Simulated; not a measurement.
# The complex V_B-H in B (R-3m) at charge −1

How does the lattice of B (R-3m) respond to V_B-H at charge −1, and which states lie at the filling edge? The model is a cell of 96 host atoms with 1 B taken out and 1 H put in.

Method: plane-wave PAW DFT, PBEsol; relaxation and single points of a defect supercell at fixed charge in a uniform background.

### Step 1. The structure

The cell holds 96 atoms: 95 B and 1 H. Its edges and angles: a = 10.057 Å, b = 10.057 Å, c = 10.057 Å, α = 58.0°, β = 58.0°, γ = 58.0°. It derives from B (space group R-3m). Nearest the centre at fractional (0.611, 0.611, 0.315): H96 at 0.28 Å, B58 at 1.77 Å, B35 at 1.77 Å, B74 at 1.79 Å, B29 at 1.79 Å, B52 at 1.79 Å, B80 at 1.99 Å, B79 at 1.99 Å. The cell carries charge −1.

The host's dielectric constants go in as inputs: (10.40, 10.40, 7.74) for the electrons alone, (10.58, 10.58, 7.78) with the ions, computed on the host (DFPT, PBEsol).

The cell's shortest repeat is 9.8 Å.

The run is spin-polarised, with the moment locked to 1 μB.

### Step 2. Relaxing the atoms, PBEsol

Each atom starts 0.05 Å or so off its site in a random direction. Forces are taken at one point at (¼, ¼, ¼). The cell holds 1 electron more than the neutral one, with a uniform background that keeps it neutral on the whole. The electron count is odd, so at least one spin is unpaired; this run locks the moment at 1 μB.

qm1_M1.relax/input.yaml

```yaml
crystal:
  lattice:
    - [4.87628785, 2.8153261, 8.33286617]
    - [-4.87628785, 2.8153261, 8.33286617]
    - [0.0, -5.63065221, 8.33286617]
  atoms:
    - { symbol: B, position: [0.00530857, 0.32691151, 0.00530857] }
    - { symbol: B, position: [0.00530857, 0.00530857, 0.32691151] }
    - { symbol: B, position: [0.32691151, 0.00530857, 0.00530857] }
[... 2 atom lines left out ...]
    - { symbol: B, position: [0.49469143, 0.49469143, 0.17308849] }
    - { symbol: B, position: [0.11079417, 0.31490406, 0.11079417] }
[... 1 atom line left out ...]
    - { symbol: B, position: [0.31490406, 0.11079417, 0.11079417] }
[... 3 atom lines left out ...]
    - { symbol: B, position: [0.00530857, 0.32691151, 0.50530857] }
[... 1 atom line left out ...]
    - { symbol: B, position: [0.32691151, 0.00530857, 0.50530857] }
[... 2 atom lines left out ...]
    - { symbol: B, position: [0.49469143, 0.49469143, 0.67308849] }
[... 5 atom lines left out ...]
    - { symbol: B, position: [0.38920583, 0.38920583, 0.68509594] }
[... 1 atom line left out ...]
    - { symbol: B, position: [0.00530857, 0.50530857, 0.32691151] }
[... 2 atom lines left out ...]
    - { symbol: B, position: [0.49469143, 0.67308849, 0.49469143] }
    - { symbol: B, position: [0.49469143, 0.99469143, 0.17308849] }
[... 3 atom lines left out ...]
    - { symbol: B, position: [0.18509594, 0.88920583, 0.38920583] }
    - { symbol: B, position: [0.38920583, 0.68509594, 0.38920583] }
    - { symbol: B, position: [0.38920583, 0.88920583, 0.18509594] }
[... 2 atom lines left out ...]
    - { symbol: B, position: [0.32691151, 0.50530857, 0.50530857] }
[... 1 atom line left out ...]
    - { symbol: B, position: [0.49469143, 0.67308849, 0.99469143] }
[... 1 atom line left out ...]
    - { symbol: B, position: [0.11079417, 0.81490406, 0.61079417] }
[... 1 atom line left out ...]
    - { symbol: B, position: [0.31490406, 0.61079417, 0.61079417] }
[... 4 atom lines left out ...]
    - { symbol: B, position: [0.50530857, 0.00530857, 0.32691151] }
[... 1 atom line left out ...]
    - { symbol: B, position: [0.67308849, 0.49469143, 0.49469143] }
[... 1 atom line left out ...]
    - { symbol: B, position: [0.99469143, 0.49469143, 0.17308849] }
[... 3 atom lines left out ...]
    - { symbol: B, position: [0.68509594, 0.38920583, 0.38920583] }
    - { symbol: B, position: [0.88920583, 0.18509594, 0.38920583] }
    - { symbol: B, position: [0.88920583, 0.38920583, 0.18509594] }
    - { symbol: B, position: [0.50530857, 0.32691151, 0.50530857] }
[... 2 atom lines left out ...]
    - { symbol: B, position: [0.67308849, 0.49469143, 0.99469143] }
[... 2 atom lines left out ...]
    - { symbol: B, position: [0.61079417, 0.31490406, 0.61079417] }
[... 1 atom line left out ...]
    - { symbol: B, position: [0.81490406, 0.11079417, 0.61079417] }
[... 3 atom lines left out ...]
    - { symbol: B, position: [0.50530857, 0.82691151, 0.00530857] }
    - { symbol: B, position: [0.50530857, 0.50530857, 0.32691151] }
    - { symbol: B, position: [0.82691151, 0.50530857, 0.00530857] }
[... 3 atom lines left out ...]
    - { symbol: B, position: [0.61079417, 0.81490406, 0.11079417] }
    - { symbol: B, position: [0.81490406, 0.61079417, 0.11079417] }
    - { symbol: B, position: [0.68509594, 0.88920583, 0.38920583] }
    - { symbol: B, position: [0.88920583, 0.68509594, 0.38920583] }
    - { symbol: B, position: [0.88920583, 0.88920583, 0.18509594] }
    - { symbol: B, position: [0.50530857, 0.82691151, 0.50530857] }
    - { symbol: B, position: [0.50530857, 0.50530857, 0.82691151] }
    - { symbol: B, position: [0.82691151, 0.50530857, 0.50530857] }
    - { symbol: B, position: [0.67308849, 0.99469143, 0.99469143] }
    - { symbol: B, position: [0.99469143, 0.67308849, 0.99469143] }
[... 4 atom lines left out ...]
    - { symbol: B, position: [0.68509594, 0.88920583, 0.88920583] }
    - { symbol: B, position: [0.88920583, 0.68509594, 0.88920583] }
[... 1 atom line left out ...]
    - { symbol: H, position: [0.621658, 0.576331, 0.327193] }
  host:
    repeats: [2, 2, 2]
    atoms:
      - { symbol: B, position: [0.01061714, 0.65382302, 0.01061714] }
      - { symbol: B, position: [0.01061714, 0.01061714, 0.65382302] }
      # ... 10 more atoms of the perfect host
total_charge: -1
basis:
  ecutwfc: 420
  xc_grid: 2
hamiltonian:
  xc: pbesol
  pseudopotentials: { kind: paw, paw: { folder: soft_1 }, xc_functional: pbe }
kpoints:
  mp_grid: { grid: [1, 1, 1], shift: [0.25, 0.25, 0.25] }
magnetization:
  spin_polarized: true
  initial_magnetization: 1
  spin_locking: { lock_magnetization: hard }
scf:
  occupations: { method: fixed }
  max_iter: 80
output:
  forces: true
  charged_corrections:
    epsilon: [10.4, 10.4, 7.74]
    static_epsilon: [10.58, 10.58, 7.78]
    defect_position: [0.610794, 0.610794, 0.314904]
relax:
  f_tol: 0.02
  max_steps: 80
  random_displacement: { amplitude: 0.05, seed: 5696 }
checkpoint:
  write: "../qm1_M1.relax.run"
  compress: false
  write_wavefunctions: true
  write_every: 100000
```

The run is started by

```
dft run input.yaml --threads 4 --pin off --max-ram 7536MiB --backend cpu --events-out ev --progress --plain --runs-dir out
```

Numbers of over 12 decimals in the logs are rounded to 6 here.

Output:

```text
[... repeated set-up lines and file paths are left out, and long positions are rounded to six places ...]
Engine: dft, aarch64-unknown-linux-gnu
Pseudopotentials: kind: paw
Pseudopotential: B, paw, valence charge 3, recommended cutoff 420 eV (normal), soft_1/B.paw
Pseudopotential: H, paw, valence charge 1, recommended cutoff 420 eV (normal), soft_1/H.paw
Functional definition: PBEsol
  exchange = pbesol_x
  correlation = pbesol_c
Crystal: 96 atoms, lattice volume = 686.379 Å³
Basis set: ecut = 420 eV, 13449 PW (Γ), exchange–correlation on 144×144×144 points (8 copies of the dense FFT grid, shifted against one another)
Bands: 240, of which v1, the nominal top of the filled ones, is band 144 counted from 1 (143 counted from 0)
Symmetry: 1 space group operations
k-points: 1
Non-local potential: B, projectors of the file, l = 0: 2, l = 1: 2, l = 2: 1
Non-local potential: H, projectors of the file, l = 0: 2, l = 1: 1
PAW form: soft (Blöchl's): semilocal exchange-correlation on the pseudo side does not see the compensation charge
PAW frozen core: B, regenerated for the run's functional, and the local potential with it (the file was generated under x = pbe(κ = 0.804, μ = 0.219515), c = pbe(β = 0.066725))
PAW one-centre angular grid: B, 110 points (default); XC on 64 Gauss nodes
PAW one-centre angular grid: H, 110 points (default); XC on 64 Gauss nodes
Initial density: superposition of atomic densities (chi_scale 0.1, normalization cell)
Starting moments: Σ|m| = 1 μB on 96 of 96 sites
Initial wavefunctions: pseudopotential atomic-orbital guess
Functional: x = pbesol(κ = 0.804, μ = 0.123457), c = pbesol(β = 0.046)
SCF iter   1: F=—  HF=-14536.912129 eV  |F-HF|=—  |Δ(HF+E_count)|=         —  Δρ=4.72e-2 (↑4.72e-2 ↓4.70e-2)  dr2=9.21e1  dr2_m=2.64e-2  M=1.000 μB ∫|m|=1.002 μB  β_m=0.30  ethr=3.10e-3  ⟨swp⟩=4.0  Hψ=1968  notcnv=0  defer=186
preconditioner: auto → Resta (q_TF=auto, 2.359 Å⁻¹)  ε∞=4.5  [insulator: Δε(μ)=0.782 eV  Ē_g=12.916 eV  n_scr=168 (ndim 8)  ℏωp=24.0 eV  f_vac=0.000  ε∞_Penn≈4.5]
spin=Collinear: Resta preconditioning applied to the charge; magnetization (m = ρ↑ − ρ↓) channel mixes plain (no charge-response kernel on spin).
SCF iter   2: F=—  HF=-14519.817633 eV  |F-HF|=—  |Δ(HF+E_count)|=    1.71e1  Δρ=3.33e-2 (↑3.33e-2 ↓3.31e-2)  dr2=4.42e1  dr2_m=1.52e-2  M=1.000 μB ∫|m|=1.013 μB  β_m=0.64  ethr=3.10e-3  ⟨swp⟩=2.0  Hψ=704  notcnv=0  defer=180
SCF iter   3: F=—  HF=-14503.863287 eV  |F-HF|=—  |Δ(HF+E_count)|=    1.60e1  Δρ=3.91e-3 (↑3.91e-3 ↓3.83e-3)  dr2=5.81e-1  dr2_m=2.94e-4  M=1.000 μB ∫|m|=1.088 μB  β_m=0.78  ethr=3.10e-3  ⟨swp⟩=3.0  Hψ=612  notcnv=0  defer=184
SCF iter   4: F=—  HF=-14503.737606 eV  |F-HF|=—  |Δ(HF+E_count)|=   1.26e-1  Δρ=9.48e-4 (↑9.46e-4 ↓9.48e-4)  dr2=4.38e-2  dr2_m=1.14e-5  M=1.000 μB ∫|m|=1.102 μB  β_m=0.87  ethr=2.02e-4  ⟨swp⟩=2.0  Hψ=707  notcnv=0  defer=189
SCF iter   5: F=—  HF=-14503.745084 eV  |F-HF|=—  |Δ(HF+E_count)|=   7.48e-3  Δρ=3.37e-4 (↑3.23e-4 ↓3.37e-4)  dr2=8.85e-3  dr2_m=6.51e-6  M=1.000 μB ∫|m|=1.106 μB  β_m=0.87  ethr=1.52e-5  ⟨swp⟩=2.0  Hψ=565  notcnv=0  defer=189
SCF iter   6: F=—  HF=-14503.746037 eV  |F-HF|=—  |Δ(HF+E_count)|=   9.53e-4  Δρ=1.21e-4 (↑1.21e-4 ↓1.20e-4)  dr2=7.92e-4  dr2_m=2.03e-7  M=1.000 μB ∫|m|=1.106 μB  β_m=0.93  ethr=3.08e-6  ⟨swp⟩=2.0  Hψ=459  notcnv=0  defer=189
SCF iter   7: F=—  HF=-14503.746313 eV  |F-HF|=—  |Δ(HF+E_count)|=   2.76e-4  Δρ=3.14e-5 (↑3.12e-5 ↓3.14e-5)  dr2=6.81e-5  dr2_m=2.64e-8  M=1.000 μB ∫|m|=1.105 μB  β_m=0.92  ethr=2.76e-7  ⟨swp⟩=2.0  Hψ=563  notcnv=0  defer=189
SCF iter   8: F=-14503.746325 eV  HF=-14503.746327 eV  |F-HF|=2.53e-6  |Δ(HF+E_count)|=   1.41e-5  Δρ=9.87e-6 (↑9.78e-6 ↓9.87e-6)  dr2=6.61e-6  dr2_m=1.04e-9  M=1.000 μB ∫|m|=1.105 μB  ethr=3.48e-9  ⟨swp⟩=4.0  Hψ=1205  notcnv=0
SCF 1 converged in 8 iterations: F = -14503.746325 eV  dr2 = 6.61e-6
  greatest PAW one-centre occupation: 0.556 electrons in one spin orbital (limit 2), on the B atom at site 60 (counted from 0), in its partial waves of l = 0
relax step   1: F+E_penalty+E_count = -14503.74632488 eV  Δ(F+E_penalty+E_count) = +0.000e0 eV  max|allowed force component| = 2.349e0 eV/Å  Δτ_max = 0.0000 Å  (8 SCF iters, dr2 threshold 1.00e-5 eV, accepted)
[... the SCF cycles and remarks between the steps are left out from here to the last step ...]
relax step   2: F+E_penalty+E_count = -14505.75262472 eV  Δ(F+E_penalty+E_count) = -2.006e0 eV  max|allowed force component| = 1.282e0 eV/Å  Δτ_max = 0.1097 Å  (5 SCF iters, dr2 threshold 1.00e-4 eV, accepted)
relax step   3: F+E_penalty+E_count = -14506.56386204 eV  Δ(F+E_penalty+E_count) = -8.112e-1 eV  max|allowed force component| = 6.286e-1 eV/Å  Δτ_max = 0.1922 Å  (5 SCF iters, dr2 threshold 1.00e-4 eV, accepted)
relax step   4: F+E_penalty+E_count = -14506.60020170 eV  Δ(F+E_penalty+E_count) = -3.634e-2 eV  max|allowed force component| = 2.107e-1 eV/Å  Δτ_max = 0.0473 Å  (4 SCF iters, dr2 threshold 9.50e-5 eV, accepted)
relax step   5: F+E_penalty+E_count = -14506.61239013 eV  Δ(F+E_penalty+E_count) = -1.219e-2 eV  max|allowed force component| = 2.949e-1 eV/Å  Δτ_max = 0.0314 Å  (5 SCF iters, dr2 threshold 4.99e-6 eV, accepted)
relax step   6: F+E_penalty+E_count = -14506.70894616 eV  Δ(F+E_penalty+E_count) = -9.656e-2 eV  max|allowed force component| = 6.756e-1 eV/Å  Δτ_max = 0.1973 Å  (6 SCF iters, dr2 threshold 9.77e-6 eV, accepted)
relax step   7: F+E_penalty+E_count = -14506.78885715 eV  Δ(F+E_penalty+E_count) = -7.991e-2 eV  max|allowed force component| = 4.255e-1 eV/Å  Δτ_max = 0.1952 Å  (5 SCF iters, dr2 threshold 1.00e-4 eV, accepted)
relax step   8: F+E_penalty+E_count = -14506.87919642 eV  Δ(F+E_penalty+E_count) = -9.034e-2 eV  max|allowed force component| = 5.105e-1 eV/Å  Δτ_max = 0.1619 Å  (5 SCF iters, dr2 threshold 7.18e-5 eV, accepted)
relax step   9: F+E_penalty+E_count = -14506.97077398 eV  Δ(F+E_penalty+E_count) = -9.158e-2 eV  max|allowed force component| = 5.191e-1 eV/Å  Δτ_max = 0.2000 Å  (5 SCF iters, dr2 threshold 1.00e-4 eV, accepted)
relax step  10: F+E_penalty+E_count = -14507.03731646 eV  Δ(F+E_penalty+E_count) = -6.654e-2 eV  max|allowed force component| = 5.341e-1 eV/Å  Δτ_max = 0.1952 Å  (5 SCF iters, dr2 threshold 1.00e-4 eV, accepted)
relax step  11: F+E_penalty+E_count = -14507.06307017 eV  Δ(F+E_penalty+E_count) = -2.575e-2 eV  max|allowed force component| = 3.253e-1 eV/Å  Δτ_max = 0.0808 Å  (5 SCF iters, dr2 threshold 1.00e-4 eV, accepted)
relax step  12: F+E_penalty+E_count = -14507.01422871 eV  Δ(F+E_penalty+E_count) = +4.884e-2 eV  max|allowed force component| = 6.123e-1 eV/Å  Δτ_max = 0.0551 Å  (5 SCF iters, dr2 threshold 3.93e-5 eV, rejected (line search))
relax step  13: F+E_penalty+E_count = -14507.08190456 eV  Δ(F+E_penalty+E_count) = -1.883e-2 eV  max|allowed force component| = 4.171e-2 eV/Å  Δτ_max = 0.0227 Å  (7 SCF iters, accepted)
SCF iter   1: F=—  HF=-14507.082411 eV  |F-HF|=—  |Δ(HF+E_count)|=         —  Δρ=1.25e-4 (↑1.21e-4 ↓1.25e-4)  dr2=4.95e-4  dr2_m=8.37e-7  M=1.000 μB ∫|m|=1.109 μB  β_m=0.30  ethr=2.14e-6  ⟨swp⟩=4.0  Hψ=893  notcnv=0  defer=189
SCF iter   2: F=—  HF=-14507.082331 eV  |F-HF|=—  |Δ(HF+E_count)|=   7.93e-5  Δρ=8.42e-5 (↑8.14e-5 ↓8.42e-5)  dr2=1.84e-4  dr2_m=4.29e-7  M=1.000 μB ∫|m|=1.109 μB  β_m=0.56  ethr=1.72e-7  ⟨swp⟩=1.0  Hψ=496  notcnv=0  defer=176
SCF iter   3: F=—  HF=-14507.082254 eV  |F-HF|=—  |Δ(HF+E_count)|=   7.72e-5  Δρ=1.39e-5 (↑1.37e-5 ↓1.39e-5)  dr2=3.58e-6  dr2_m=2.46e-8  M=1.000 μB ∫|m|=1.109 μB  β_m=0.67  ethr=6.39e-8  ⟨swp⟩=2.0  Hψ=576  notcnv=0  defer=176
SCF iter   4: F=—  HF=-14507.082456 eV  |F-HF|=—  |Δ(HF+E_count)|=   2.02e-4  Δρ=2.07e-6 (↑2.07e-6 ↓2.07e-6)  dr2=1.35e-7  dr2_m=1.48e-9  M=1.000 μB ∫|m|=1.109 μB  β_m=0.74  ethr=1.25e-9  ⟨swp⟩=2.0  Hψ=577  notcnv=0  defer=176
SCF iter   5: F=-14507.082456 eV  HF=-14507.082456 eV  |F-HF|=3.05e-9  |Δ(HF+E_count)|=   6.88e-9  Δρ=6.04e-7 (↑6.04e-7 ↓5.92e-7)  dr2=1.53e-8  dr2_m=1.32e-10  M=1.000 μB ∫|m|=1.109 μB  ethr=3.48e-11  ⟨swp⟩=3.0  Hψ=1062  notcnv=0
SCF 14 converged in 5 iterations: F = -14507.082456 eV  dr2 = 1.53e-8
relax step  14: F+E_penalty+E_count = -14507.08245639 eV  Δ(F+E_penalty+E_count) = -5.518e-4 eV  max|allowed force component| = 1.465e-2 eV/Å  Δτ_max = 0.0049 Å  (5 SCF iters, accepted)
NSCF: frozen V_eff on 1 k-points
the band table was solved once a step of the walk had ended and its energy, with any forces and stress, was formed, with the checks that follow a solve (2488 applications of the Hamiltonian). They found nothing against the state; [...]
SCF converged after 5 iterations
Magnetization: 1.0000 μB (144.0000 up, 143.0000 down)
Absolute magnetization: 1.1110 μB (∫|ρ↑−ρ↓|, with the PAW one-centre terms)
Spin contamination: 0.0011 ħ² per cell (⟨S²⟩ above its minimum at these occupations)
Per-site moments (μB) at R_I (Å): [(0.00422624, 0.689965), (-0.00138164, 0.686361), (0.00423143, 0.689936), [... 93 left out ...]
Free energy (F): -14507.082456 eV
Harris-Foulkes:  -14507.082456 eV  (|F-HF|=3.05e-9)
Internal energy: -14507.082456 eV  (E = F + TS)
E sigma→0 (E₀):  -14507.082456 eV
Fermi energy:    9.595485 (↑ 9.595485, ↓ 8.750175) eV
--- Per-component energies (eV) ---
  E_band       = 736.528535
  E_kinetic    = 4814.288310
  E_local      = -2617.249811  (includes V_loc(G=0)·N_el)
  E_nonlocal   = 749.655705
  E_hartree    = 878.319816
  E_xc         = -3143.316279
  E_vxc        = -3716.325395  (∫ρ·V_xc dr)
  E_paw        = -7131.048494  (= ΣΔE_a)
  E_vpaw       = -250.479598  (= ΣTr[D̂ρ^β])
  E_aug_tail   = -0.000275  (compensation charges beyond the density's cutoff)
  E_ewald      = -8059.128964
  E_core_change = 1.397536  (= ΣΔE_core)
  E_smearing   = -0.000000  (= −TS)
  E_closure    = -0.000000  (closes the sum)
  E_deformation_potential = -18.850021  (in the stress; not in F)
  Σ components = -14507.082456   (vs F -14507.082456, Δ=0.00e0)
--- Forces (eV/Å), atoms counted from 1 ---
  atom   1  B      0.00001030    -0.00457483    -0.00400854
  atom   2  B      0.00174976     0.00396019     0.00277083
  [... 26 atoms left out ...]
  atom  29  B      0.00566013     0.00633758    -0.00457051
  [... 5 atoms left out ...]
  atom  35  B     -0.00617209    -0.00260677    -0.00281756
  atom  36  B      0.00109679     0.00466795    -0.00000610
  [... 15 atoms left out ...]
  atom  52  B     -0.00199567     0.00052633    -0.01343190
  [... 5 atoms left out ...]
  atom  58  B      0.01447878    -0.00592934    -0.00492013
  [... 1 atom left out ...]
  atom  60  B     -0.00171286     0.00142179    -0.00124932
  [... 13 atoms left out ...]
  atom  74  B      0.00079563    -0.00068767     0.00403725
  [... 4 atoms left out ...]
  atom  79  B     -0.00039115    -0.00338526    -0.00483964
  atom  80  B      0.00025967     0.00486811     0.00080250
  [... 15 atoms left out ...]
  atom  96  H     -0.01187072    -0.00199411     0.00312844
  max |Σ_I F_I| component: 1.42e-5 eV/Å
--- Charged-cell corrections in eV (Makov–Payne, q = -1.000 e, ε = [10.580, 10.580, 7.780]) ---
  F (periodic)     = -14507.082456  (uncorrected; the corrections below are reported, never added to it)
  E_corr1          = +0.245165  (monopole, q²α_M/2ε̄L, of the cell on which ε is isotropic)
  F Makov-Payne    = -14506.837292  (F + E_corr1; no measured alignment; for a localised charge, not one spread in a band: unchecked)
  no potential alignment in this run, which stands beside a crystal: run the host's input off dft write-host-input, and read the two finished runs by dft place-levels (neither reads a slab, a wire or a sheet, whose cell leaves a vacuum)
--- Band table (eV) ---
  k-point 0 ↑: bands = ["-7.1807", "-6.7279", "-6.3705", "-6.3663", [... 232 left out ...] "18.7100", "18.7482", "18.7836", "18.8213"]
  k-point 0 ↓: bands = ["-7.1721", "-6.6989", "-6.3670", "-6.3623", [... 232 left out ...] "18.7260", "18.7626", "18.8028", "18.8425"]
--- Relaxed structure (14 steps of the walk, 13 accepted, 0 SCFs on fresh bases) ---
  F+E_penalty+E_count = -14507.08245639 eV   max|allowed force component| = 1.465e-2 eV/Å
  atoms:
    - { symbol: B, position: [0.000620, 0.328532, 0.008574] }
    - { symbol: B, position: [0.005011, 0.004181, 0.326115] }
    [... 26 atoms left out ...]
    - { symbol: B, position: [0.491704, 0.672132, 0.499026] }
    [... 5 atoms left out ...]
    - { symbol: B, position: [0.384524, 0.687004, 0.387765] }
    - { symbol: B, position: [0.404941, 0.871320, 0.187863] }
    [... 15 atoms left out ...]
    - { symbol: B, position: [0.673035, 0.490836, 0.499147] }
    [... 5 atoms left out ...]
    - { symbol: B, position: [0.687850, 0.383783, 0.387694] }
    [... 1 atom left out ...]
    - { symbol: B, position: [0.872193, 0.404088, 0.187846] }
    [... 13 atoms left out ...]
    - { symbol: B, position: [0.505682, 0.504886, 0.327121] }
    [... 4 atoms left out ...]
    - { symbol: B, position: [0.629462, 0.807552, 0.100474] }
    - { symbol: B, position: [0.808405, 0.628565, 0.100486] }
    [... 15 atoms left out ...]
    - { symbol: H, position: [0.624835, 0.623440, 0.375414] }
```

It took 3 min on 4 threads of Arm Neoverse V1, shared host; peak memory 2 GiB; 12 min of CPU time.

(Continued in part 2 of 2.)

[Logs are printed without paths, hosts, clocks, repeated set-up lines and the standing remarks that a program may print on its own settings, such as how far it seeks lower states.]

[Hosts, paths, dates, database ids (printed as entryN), source tags and the programs' standing remarks are cut or masked in the printed files.]

[A defect's name tells the site on which it was built; relaxed atoms can leave that site.]

[For some hosts the program warned that the k-mesh of the response run may be too coarse for force constants and the static dielectric constant; such warnings are not shown here.]
